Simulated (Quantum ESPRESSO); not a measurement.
# Angle-resolved view of monolayer H-MoSe2, part 4 of 11

Aim: the bands that angle-resolved photoemission would see on monolayer H-MoSe2, and the vacuum level.

From the literature, measured:
- Band energy, valence band maximum at K minus that at Gamma: 0.44 eV (micro-ARPES; exfoliated monolayer, graphene cap, graphite support; 110 K; Monolayer on graphite with graphene cap; analyzer energy resolution about 50 meV). “Determination of band offsets, hybridization, and exciton binding in 2D semiconductor heterostructures”, 2017, pmc:5298850.
- Spin–orbit splitting, valence band splitting at K: 180 meV (ARPES (earlier work); monolayer MoSe2; rounded literature value quoted for comparison). Quoted in “Electronic Structure, Surface Doping, and Optical Response in Epitaxial WSe2 Thin Films”, 2016, arxiv:1603.06308.
- Spin–orbit splitting, A-B splitting at K, earlier experiment: 180 meV (angle-resolved photoemission and absorption; quoted from earlier work; literature value quoted for comparison, from another sample; combines photoemission and absorption). Quoted in “Anomalous valley polarization in monolayer MoSe2”, 2015, arxiv:1503.08631.

Quantum ESPRESSO 7.5; DFT, PBE, plane waves, ultrasoft GBRV pseudopotentials, scalar-relativistic (the session's first sound run).

So far, gap on the k-mesh (eV): step 2 (the crystal that the slab is cut from: self-consistent run) 0.884.

## (5) Relaxing the atoms

System of this step: MoSe2. The cell holds 3 atoms: 2 Se and 1 Mo. Its edges and angles: a = 3.288 Å, b = 3.288 Å, c = 18.225 Å, α = 90.0°, β = 90.0°, γ = 120.0°. It derives from MoSe2. How the cell was made: sheets cut from a layered crystal; 1 sheet. Regions: L1, 1 atom (1 Se); L2, 1 atom (1 Mo); L3, 1 atom (1 Se). Vacuum lies along c.

The cut or typed positions aren't at rest, and spectra shift with geometry, so the relaxation comes first. A dispersion term is on.

Contents of relax.in:

```
&control
  calculation = 'relax'
  prefix = 'pes'
  outdir = './tmp'
  pseudo_dir = './pp'
  tprnfor = .true.
  nstep = 45
  forc_conv_thr = 0.00117
/
&system
  ibrav = 0
  nat = 3
  ntyp = 2
  ecutwfc = 40.0
  ecutrho = 200.0
  occupations = 'smearing'
  nbnd = 21
  smearing = 'fd'
  degauss = 0.00147
  vdw_corr = 'dft-d3'
  dftd3_version = 4
/
&electrons
  conv_thr = 3e-09
  mixing_beta = 0.3
  electron_maxstep = 120
  mixing_mode = 'local-TF'
/
&ions
/
ATOMIC_SPECIES
Se 78.9710 se_pbe_v1.uspp.F.UPF
Mo 95.9500 mo_pbe_v1.uspp.F.UPF
CELL_PARAMETERS angstrom
 3.288000000 0.000000000 0.000000000
 -1.644000000 2.847491528 0.000000000
 0.000000000 0.000000000 18.225000000
ATOMIC_POSITIONS crystal
Se 0.666666667 0.333333333 0.588477366
Mo 0.333333333 0.666666667 0.500000000
Se 0.666666667 0.333333333 0.411522634
K_POINTS automatic
6 6 1 0 0 0
```

Command:

```console
$ OMP_NUM_THREADS=1 mpirun -n 8 pw.x -nk 4 -in relax.in > relax.out
```

Log:

```text
[banner, memory and clock lines left out]
Program PWSCF v.7.5 starts

          URL

     Message from routine setup:
     using ibrav=0 with symmetry is DISCOURAGED, use correct ibrav instead

     bravais-lattice index     =            0
     lattice parameter (alat)  =       6.2134  a.u.
     unit-cell volume          =    1151.4853 (a.u.)^3
     number of atoms/cell      =            3
     number of atomic types    =            2
     number of electrons       =        26.00
     number of Kohn-Sham states=           21
     kinetic-energy cutoff     =      40.0000  Ry
     charge density cutoff     =     200.0000  Ry
     scf convergence threshold =      3.0E-09
     mixing beta               =       0.3000
     number of iterations used =            8  local-TF  mixing
     energy convergence thresh.=      1.0E-04
     force convergence thresh. =      1.2E-03
     Exchange-correlation= SLA  PW   PBE  PBE
                           (   1   4   3   4   0   0   0)
     nstep                     =           45

     celldm(1)=   6.213419  celldm(2)=   0.000000  celldm(3)=   0.000000
     celldm(4)=   0.000000  celldm(5)=   0.000000  celldm(6)=   0.000000

     crystal axes: (cart. coord. in units of alat)
               a(1) = (   1.000000   0.000000   0.000000 )
               a(2) = (  -0.500000   0.866025   0.000000 )
               a(3) = (   0.000000   0.000000   5.542883 )

     reciprocal axes: (cart. coord. in units 2 pi/alat)
               b(1) = (  1.000000  0.577350 -0.000000 )
               b(2) = (  0.000000  1.154701  0.000000 )
               b(3) = (  0.000000 -0.000000  0.180412 )

     PseudoPot. # 1 for Se read from file:
     ./pp/se_pbe_v1.uspp.F.UPF
     Pseudo is Ultrasoft + core correction, Zval =  6.0
     Generated by new atomic code, or converted to UPF format
     Using radial grid of  877 points,  6 beta functions with:
                l(1) =   0
                l(2) =   0
                l(3) =   1
                l(4) =   1
                l(5) =   2
                l(6) =   2
     Q(r) pseudized with  8 coefficients,  rinner =    1.300   1.300   1.300
                                                       1.300   1.300

     PseudoPot. # 2 for Mo read from file:
     ./pp/mo_pbe_v1.uspp.F.UPF
     Pseudo is Ultrasoft + core correction, Zval = 14.0
     Generated by new atomic code, or converted to UPF format
     Using radial grid of  889 points,  6 beta functions with:
                l(1) =   0
                l(2) =   0
                l(3) =   1
                l(4) =   1
                l(5) =   2
                l(6) =   2
     Q(r) pseudized with  6 coefficients,  rinner =    1.000   1.000   1.000
                                                       1.000   1.000

     atomic species   valence    mass     pseudopotential
     Se                6.00    78.97100     Se( 1.00)
     Mo               14.00    95.95000     Mo( 1.00)

     12 Sym. Ops. (no inversion) found

   Cartesian axes

     site n.     atom                  positions (alat units)
         1        Se     tau(   1) = (   0.5000000   0.2886751   3.2618613  )
         2        Mo     tau(   2) = (  -0.0000000   0.5773503   2.7714416  )
         3        Se     tau(   3) = (   0.5000000   0.2886751   2.2810219  )

     DFT-D3 Dispersion Correction (3-body terms):
       Reference C6 values for interpolation:

         atom   Coordination number   C6
         Se         0.000           427.35
         Se         0.990           427.57
         Se         1.981           421.05
         Mo         0.000          1691.79
         Mo         1.942          1004.01
         Mo        11.056           674.22

       Values used:

         atom   Coordination number  R0_AB[au]  C6      C8
         Se         4.140            3.332    421.05  29958.36
         Mo         9.184            3.547    674.22  77634.20
         Se         4.140            3.332    421.05  29958.36

         Molecular C6 ( Ry / a.u.^6 ) =      4486.39

     number of k points=     7  Fermi-Dirac smearing, width (Ry)=  0.0015
                       cart. coord. in units 2pi/alat
        k(    1) = (   0.0000000   0.0000000   0.0000000), wk =   0.0555556
        k(    2) = (   0.0000000   0.1924501   0.0000000), wk =   0.3333333
        k(    3) = (   0.0000000   0.3849002   0.0000000), wk =   0.3333333
        k(    4) = (   0.0000000  -0.5773503   0.0000000), wk =   0.1666667
        k(    5) = (   0.1666667   0.2886751   0.0000000), wk =   0.3333333
        k(    6) = (   0.1666667   0.4811252   0.0000000), wk =   0.6666667
        k(    7) = (   0.3333333   0.5773503   0.0000000), wk =   0.1111111

     Dense  grid:    54731 G-vectors     FFT dimensions: (  27,  27, 160)

     Smooth grid:    39415 G-vectors     FFT dimensions: (  25,  25, 144)

     Initial potential from superposition of free atoms

     starting charge      25.9988, renormalised to      26.0000

     negative rho (up, down):  2.348E-03 0.000E+00
     Starting wfcs are   21 randomized atomic wfcs

     per-process dynamical memory:    46.8 Mb

     Self-consistent Calculation

     iteration #  1     ecut=    40.00 Ry     beta= 0.30
     Davidson diagonalization with overlap
     ethr =  1.00E-02,  avg # of iterations =  6.1

     Threshold (ethr) on eigenvalues was too large:
     Diagonalizing with lowered threshold

     Davidson diagonalization with overlap
     ethr =  8.00E-04,  avg # of iterations =  1.3

     negative rho (up, down):  1.233E-03 0.000E+00

     total energy              =    -226.78743297 Ry
     estimated scf accuracy    <       0.21442476 Ry

     iteration #  2     ecut=    40.00 Ry     beta= 0.30
     Davidson diagonalization with overlap
     ethr =  8.25E-04,  avg # of iterations =  1.0

     negative rho (up, down):  1.855E-04 0.000E+00

     total energy              =    -226.75937463 Ry
     estimated scf accuracy    <       0.12339727 Ry

     iteration #  3     ecut=    40.00 Ry     beta= 0.30
     Davidson diagonalization with overlap
     ethr =  4.75E-04,  avg # of iterations =  2.7

     negative rho (up, down):  5.443E-05 0.000E+00

     total energy              =    -226.76449579 Ry
     estimated scf accuracy    <       0.01537458 Ry

     iteration #  4     ecut=    40.00 Ry     beta= 0.30
     Davidson diagonalization with overlap
     ethr =  5.91E-05,  avg # of iterations =  5.0

     negative rho (up, down):  3.472E-05 0.000E+00

     total energy              =    -226.76516515 Ry
     estimated scf accuracy    <       0.00527466 Ry

     iteration #  5     ecut=    40.00 Ry     beta= 0.30
[...]
k = 0.1667 0.4811 0.0000 (  4921 PWs)   bands (ev):

[...]
k = 0.3333 0.5774 0.0000 (  4914 PWs)   bands (ev):

[...]
4.6724   6.8251   7.0384   9.1338   9.8921

     the Fermi energy is     1.2280 ev

!    total energy              =    -226.76894300 Ry
[...]
smearing contrib. (-TS)   =      -0.00000000 Ry
     internal energy E=F+TS    =    -226.76894300 Ry

     The total energy is F=E-TS. E is the sum of the following terms:
     one-electron contribution =    -884.60280801 Ry
     hartree contribution      =     444.00315765 Ry
     xc contribution           =     -78.83713354 Ry
     ewald contribution        =     292.74304487 Ry
     DFT-D3 Dispersion         =      -0.07520398 Ry

     convergence has been achieved in  11 iterations

[...]
Forces acting on atoms (cartesian axes, Ry/au):

     atom    1 type  1   force =     0.00000000    0.00000000    0.00042916
     atom    2 type  2   force =     0.00000000    0.00000000    0.00000000
     atom    3 type  1   force =     0.00000000    0.00000000   -0.00042916

     Total force =     0.000607     Total SCF correction =     0.000027
     Energy error            =      2.2E-04 Ry
     Gradient error          =      4.3E-04 Ry/Bohr

     number of scf cycles    =   4
     number of bfgs steps    =   3

     energy             old  =    -226.7687193413 Ry
     energy             new  =    -226.7689430012 Ry

     CASE: energy            _new < energy            _old

     new trust radius        =       0.0012384519 bohr
     new conv_thr            =            3.0E-11 Ry

ATOMIC_POSITIONS (crystal)
Se               0.6666666670        0.3333333330        0.5917575390
Mo               0.3333333330        0.6666666670        0.5000000000
Se               0.6666666670        0.3333333330        0.4082424610

     XML data file
     NEW-OLD atomic charge density approx. for the potential

[...]
per-process dynamical memory:    59.1 Mb

     Self-consistent Calculation

     iteration #  1     ecut=    40.00 Ry     beta= 0.30
[...]
Threshold (ethr) on eigenvalues was too large:
     Diagonalizing with lowered threshold

     Davidson diagonalization with overlap
     ethr =  5.68E-10,  avg # of iterations =  5.6

[...]
total energy              =    -226.76894355 Ry
     estimated scf accuracy    <       0.00000019 Ry

     iteration #  2     ecut=    40.00 Ry     beta= 0.30
     Davidson diagonalization with overlap
     ethr =  7.15E-10,  avg # of iterations =  1.0

     negative rho (up, down):  2.381E-03 0.000E+00

     total energy              =    -226.76894354 Ry
     estimated scf accuracy    <       0.00000006 Ry

     iteration #  3     ecut=    40.00 Ry     beta= 0.30
     Davidson diagonalization with overlap
     ethr =  2.50E-10,  avg # of iterations =  1.7

     negative rho (up, down):  2.380E-03 0.000E+00

     total energy              =    -226.76894354 Ry
     estimated scf accuracy    <          6.8E-09 Ry

     iteration #  4     ecut=    40.00 Ry     beta= 0.30
     Davidson diagonalization with overlap
     ethr =  2.62E-11,  avg # of iterations =  3.6

     negative rho (up, down):  2.380E-03 0.000E+00

     total energy              =    -226.76894354 Ry
     estimated scf accuracy    <          6.7E-10 Ry

     iteration #  5     ecut=    40.00 Ry     beta= 0.30
     Davidson diagonalization with overlap
     ethr =  2.57E-12,  avg # of iterations =  2.3

     negative rho (up, down):  2.380E-03 0.000E+00

     total energy              =    -226.76894354 Ry
     estimated scf accuracy    <          3.0E-10 Ry

     iteration #  6     ecut=    40.00 Ry     beta= 0.30
     Davidson diagonalization with overlap
     ethr =  1.15E-12,  avg # of iterations =  2.0

     negative rho (up, down):  2.380E-03 0.000E+00

     total energy              =    -226.76894354 Ry
     estimated scf accuracy    <          1.1E-10 Ry

     iteration #  7     ecut=    40.00 Ry     beta= 0.30
     Davidson diagonalization with overlap
     ethr =  4.19E-13,  avg # of iterations =  2.4

     negative rho (up, down):  2.381E-03 0.000E+00

     total energy              =    -226.76894354 Ry
     estimated scf accuracy    <          1.1E-10 Ry

     iteration #  8     ecut=    40.00 Ry     beta= 0.30
     Davidson diagonalization with overlap
     ethr =  4.19E-13,  avg # of iterations =  2.0

     negative rho (up, down):  2.383E-03 0.000E+00

     End of self-consistent calculation

          k = 0.0000 0.0000 0.0000 (  4941 PWs)   bands (ev):

[...]
3.3652   4.5179   4.9793   5.4549   6.5049

          k = 0.0000 0.1925 0.0000 (  4899 PWs)   bands (ev):

[...]
3.5984   5.0826   5.5041   6.1290   7.7947

          k = 0.0000 0.3849 0.0000 (  4925 PWs)   bands (ev):

[...]
4.1367   6.4380   6.8715   7.2977   7.4923

          k = 0.0000-0.5774 0.0000 (  4924 PWs)   bands (ev):

   -60.5960 -34.8492 -34.7225 -34.6465 -12.2363 -12.0735  -5.4971  -4.6065
    -3.6334  -2.5398  -1.7274  -0.5074  -0.3998   2.1721   2.5754   3.7770
     4.2841   5.6958   7.5991   7.6615   8.3118

          k = 0.1667 0.2887 0.0000 (  4922 PWs)   bands (ev):

   -60.6052 -34.7437 -34.7391 -34.6362 -13.0471 -12.4945  -4.3782  -3.5298
    -3.2252  -2.7252  -1.4970  -0.8084  -0.5131   1.8235   2.4484   2.5457
     4.1152   6.0630   6.4818   7.0720   8.5048

          k = 0.1667 0.4811 0.0000 (  4921 PWs)   bands (ev):

   -60.5960 -34.8161 -34.7226 -34.6805 -12.2625 -12.0699  -4.9765  -4.4818
    -3.4677  -2.8441  -2.0578  -1.5436  -0.1750   2.1324   2.6415   3.1538
     4.2571   6.5608   7.9306   8.0393   8.6745

          k = 0.3333 0.5774 0.0000 (  4914 PWs)   bands (ev):

   -60.5930 -34.7844 -34.7532 -34.7155 -11.9751 -11.9003  -4.8656  -4.3509
    -3.7957  -3.1875  -2.7694  -1.9484   0.2200   1.7549   2.7726   3.3380
     4.6708   6.8252   7.0366   9.1330   9.8914

     the Fermi energy is     1.2274 ev

!    total energy              =    -226.76894354 Ry
     estimated scf accuracy    <          1.8E-11 Ry
     smearing contrib. (-TS)   =      -0.00000000 Ry
     internal energy E=F+TS    =    -226.76894354 Ry

     The total energy is F=E-TS. E is the sum of the following terms:
     one-electron contribution =    -884.44599480 Ry
     hartree contribution      =     443.92527394 Ry
     xc contribution           =     -78.83612248 Ry
     ewald contribution        =     292.66309189 Ry
     DFT-D3 Dispersion         =      -0.07519209 Ry

     convergence has been achieved in   8 iterations

     negative rho (up, down):  2.383E-03 0.000E+00

     Forces acting on atoms (cartesian axes, Ry/au):

     atom    1 type  1   force =     0.00000000    0.00000000    0.00000738
     atom    2 type  2   force =     0.00000000    0.00000000    0.00000000
     atom    3 type  1   force =     0.00000000    0.00000000   -0.00000738

     Total force =     0.000010     Total SCF correction =     0.000002
     SCF correction compared to forces is large: reduce conv_thr to get better values
     Energy error            =      5.4E-07 Ry
     Gradient error          =      7.4E-06 Ry/Bohr

     bfgs converged in   5 scf cycles and   4 bfgs steps
     (criteria: energy <  1.0E-04 Ry, force <  1.2E-03 Ry/Bohr)

     End of BFGS Geometry Optimization

     Final energy             =    -226.7689435427 Ry

     File ./tmp/pes.bfgs deleted, as requested
Begin final coordinates

ATOMIC_POSITIONS (crystal)
Se               0.6666666670        0.3333333330        0.5917575390
Mo               0.3333333330        0.6666666670        0.5000000000
Se               0.6666666670        0.3333333330        0.4082424610
End final coordinates

     XML data file, charge density, pseudopotentials, collected wavefunctions

                                        0.00s GPU  (     429 calls)
```

Run time: 21 s. Hardware: 8 MPI ranks of Arm Neoverse V1, shared host.

Relaxation path:

| step | energy less that of the first step (eV) | largest force (eV/Å) |
| --- | --- | --- |
| 1 | 0.0000 | 1.0708 |
| 2 | -0.0380 | 0.6563 |
| 3 | -0.0593 | 0.2273 |
| 4 | -0.0623 | 0.0110 |
| 5 | -0.0623 | 0.0002 |

The atoms that moved most (Å):

| atom | dx | dy | dz | length |
| --- | --- | --- | --- | --- |
| Se1 | 0.000 | 0.000 | 0.060 | 0.060 |
| Se3 | 0.000 | 0.000 | -0.060 | 0.060 |

The relaxed structure:

```cif
data_structure
_symmetry_space_group_name_H-M 'P 1'
_symmetry_Int_Tables_number 1
_cell_length_a 3.2880
_cell_length_b 3.2880
_cell_length_c 18.2250
_cell_angle_alpha 90.000
_cell_angle_beta 90.000
_cell_angle_gamma 120.000
_cell_volume 170.63
loop_
_atom_site_label
_atom_site_type_symbol
_atom_site_fract_x
_atom_site_fract_y
_atom_site_fract_z
_atom_site_occupancy
Se1 Se 0.66667 0.33333 0.59176 1
Mo2 Mo 0.33333 0.66667 0.50000 1
Se3 Se 0.66667 0.33333 0.40824 1
```

A gap read on the k-mesh alone can miss the band edges.

Numbers from this step:

```yaml
free_energy: -3085.3487 eV
fermi_energy: 1.227 eV
gap_on_the_k_mesh: 1.535 eV
```

The relaxation ends 21 meV an atom lower, with a largest force of 1.9e-4 eV/Å.

(Part 4 of 11 ends here.)

[Logs are printed without paths, hosts, clocks, repeated set-up lines and the standing remarks that a program may print on its own settings, such as how far it seeks lower states.]

[Hosts, paths, dates, database ids (printed as entryN), source tags and the programs' standing remarks are cut or masked in the printed files.]

[Maps of the electrostatic potential energy from the unnamed code leave out the sawtooth potential of an applied field or a dipole correction, so their vacuum need not be flat; work functions include it.]
